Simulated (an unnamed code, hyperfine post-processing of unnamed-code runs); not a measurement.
# A contact shift by hand: 137Ba in BaNiF4

A spin-polarised calculation (DFT, r2SCAN, plane-wave PAW, default files (PAW set soft_2), collinear spin, scalar-relativistic; the unnamed code) with all Ni moments parallel (S = 1 each) puts a spin density ρ↑ − ρ↓ of -0.03908 e/Å³, counted along the moments, at one Ba nucleus (7 Ni through links of 88 to 96° (10), 100° (1) and 110 to 114° (5)). Take g = 2, spin-only moments and Θ = 0 K (a pure Curie law); γ/2π of 137Ba is 4.7634 MHz/T.

**Task.** Find the contact field, the hyperfine constant and the contact shift at 298 K and 380 K, supposing that the crystal is a paramagnet with these local moments at both.

1. A spin density ρ_s carries a moment density μB ρ_s, and the contact field is B_c = (2μ₀/3) μB ρ_s. For 1 e/Å³ that is 7.769 T, so B_c = -0.3036 T.

2. With H = A S·I summed over the ions, A = γB_c/(2πS) = 4.7634 × −0.3036 / 1 = -1.45 MHz.

3. In a field B0 the paramagnet reaches only a fraction of saturation, M/M_sat = g μB (S + 1) B0 / [3 k_B (T − Θ)]. At 298 K this is 3.0054e-03 per tesla, or 0.706 % at 2.35 T.

4. The shift is that fraction of B_c over B0, so B0 drops out: δ = -0.3036 × 3.0054e-03 × 10⁶ = -912 ppm at 298 K.

5. At 380 K it scales by (298 − Θ)/(380 − Θ) = 0.784, to -716 ppm.

6. The sign says that the spin at the nucleus is opposite to the Ni moments, as where spin polarisation outweighs delocalisation. Over this level and the 2 others of the session's ladder with the same moment and an open gap (any hybrids aside), the field runs from -0.304 to -0.168 T. Spin flips in this cell gave a rough Θ of -129 K, not relied on, which would scale the first shift by 0.70. Orbital and pseudocontact parts are not included.

Measured cost: 1.9 min on 4 threads of Arm Neoverse V2, shared host (unnamed code, SCF and fields at the nuclei, r2SCAN, spin-polarised, BaNiF4, 12 atoms, k-mesh 6×6×4, cutoff 500 eV).

[Hosts, paths, dates, database ids (printed as entryN), source tags and the programs' standing remarks are cut or masked in the printed files.]
